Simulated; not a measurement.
Records of electronic-structure calculations.

**CuSiO3: parallel and opposed starts**

It takes space group Pmma (No. 51, orthorhombic). The conventional cell has a = 8.958 Å, b = 2.860 Å, c = 4.918 Å, α = 90.00°, β = 90.00°, γ = 90.00°. Nearest to Si lie 4 O at 1.64 to 1.67 Å. Cu has 4 O at 1.93 Å nearest. Nearest to O lie 1 Si at 1.64 Å and 2 Cu at 1.93 Å. Nearest to O lie 2 Si at 1.67 Å. Farther neighbours and most contacts between anions are not listed.

```xyz
10
Lattice="8.9581 0.0000 0.0000 0.0000 2.8603 0.0000 0.0000 0.0000 4.9182" Properties=species:S:1:pos:R:3 pbc="T T T"
Si    6.7186    1.4301    4.3175
Si    2.2395    1.4301    0.6007
Cu    4.4791    0.0000    2.4591
Cu    0.0000    0.0000    2.4591
O     5.3503    1.4301    3.4214
O     3.6079    1.4301    1.4968
O     8.0869    1.4301    3.4214
O     0.8712    1.4301    1.4968
O     2.2395    0.0000    4.6489
O     6.7186    0.0000    0.2694
```

```yaml
method: PBE with U = 6 eV on Cu d; plane-wave spin-polarised DFT, collinear, PAW, self-consistent single point; PAW set soft_1 (and 2 further levels or steps)
program: unnamed code
settings_of_one_run: cutoff 420 eV, 4×8×6 k-mesh, Fermi-Dirac occupations, smearing width 0.05 eV, start orbitals atoms, PAW set soft 1
cost: 4 runs, 12 min in all on 8 threads of Intel Xeon at 2.70GHz, shared host (the runs of this entry)
notes: Functional: PBE with U = 6 eV on Cu d. The cell is a computed entry of a database, at its computed volume; whether it is the phase that this substance takes at low temperature was not checked, so the results belong to this structure alone. A coupling run on the lowest state with moments reads a negative rotation (-13 meV a cell at q = (0.00, 0.42, 0.00) of its cell, a point of a coarse mesh), so another order, collinear or not, may lie lower; for orders in the ranking the self-consistent energies outweigh this reading.
lowest_state_found: antiferromagnetic (initial antiferro +−)
largest_site_moment_in_that_state: 0.696 μB
net_moment_a_cell_in_that_state: 0 μB
next_state: ferromagnetic, 1.96 meV a magnetic atom higher
```

Of the runs that finished, the antiferromagnetic state from the start «antiferro +−» lies lowest, with moments up to 0.696 μB, 2.0 meV a magnetic atom below the next, a ferromagnetic state. The two lowest states lie so close that the mesh, the functional or spin–orbit coupling could swap them.

[Logs and program files are shortened in this print: banners, set-up blocks, solver, clock and traceback lines can be left out without a mark of their own.]

[Logs are printed without paths, hosts, clocks, repeated set-up lines and the standing remarks that a program may print on its own settings, such as how far it seeks lower states.]

[Hosts, paths, dates, database ids (printed as entryN), source tags and the programs' standing remarks are cut or masked in the printed files.]

[Where a cell is said to come from a database of computed structures, the database is the Materials Project.]
